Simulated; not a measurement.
Planning a GW calculation on SbSI (Pna2_1).

```yaml
crystal:
  lattice:
    - [9.15055, 0.00000, 0.00000]
    - [0.00000, 10.70290, 0.00000]
    - [0.00000, 0.00000, 4.14322]
  atoms:
    - { symbol: Sb, position: [0.60438, 0.37782, 0.28102] }
    - { symbol: Sb, position: [0.39562, 0.62218, 0.78102] }
    - { symbol: Sb, position: [0.89562, 0.87782, 0.78102] }
    - { symbol: Sb, position: [0.10438, 0.12218, 0.28102] }
    - { symbol: S, position: [0.35002, 0.45980, 0.26733] }
    - { symbol: S, position: [0.64998, 0.54020, 0.76733] }
    - { symbol: S, position: [0.14998, 0.95980, 0.76733] }
    - { symbol: S, position: [0.85002, 0.04020, 0.26733] }
    - { symbol: I, position: [0.00985, 0.68223, 0.26096] }
    - { symbol: I, position: [0.99015, 0.31777, 0.76096] }
    - { symbol: I, position: [0.49015, 0.18223, 0.76096] }
    - { symbol: I, position: [0.50985, 0.81777, 0.26096] }
```

The cell and positions are those that the Materials Project relaxed with its own functionals (PBE, PBE+U or r2SCAN), kept fixed. Spin-orbit coupling is left out unless a run names it. PAW set soft_2, made with PBE.

Runs so far (start LDA, default PAW files, 2×2×4 mesh). Times are wall times on 1 × NVIDIA GB200 (shared by 2 runs) with 24 threads of Arm Neoverse V2, shared host, good to a factor of about two.

```tsv
bands summed	cutoff (eV)	gap on the mesh (eV)	time
227	30	2.363	6.2 s
504	60	2.405	12 s
```

Question: What should the next rung give, with 997 bands and screening to 100 eV, and where is the limit?

The error falls about as one over the bands when the cutoff rises with them. A line through the two highest rungs given predicts 2.421 eV; the run gave 2.459 eV, a miss of 0.038 eV, so the law fails here: the steps don't follow it yet. The two highest rungs put the limit near 2.515 eV, the pair below near 2.438 eV; neither can be trusted until a further rung is run.

Gaps are over the mesh's points; an edge off the mesh would be missed. Limits: not at the basis limit; no spin-orbit coupling; coarse k mesh.

[Paths, hosts, dates, memory and timing lines, banners, echoed tables and standing remarks are left out of the program output.]

[Logs are printed without paths, hosts, clocks, repeated set-up lines and the standing remarks that a program may print on its own settings, such as how far it seeks lower states.]

[Runs of the session that timed out or met a known fault of the program may be left out.]

[Cells called generated may have been cut or substituted from an entry of the Crystallography Open Database or the Materials Project.]

[Hosts, paths, dates, database ids (printed as entryN), source tags and the programs' standing remarks are cut or masked in the printed files.]
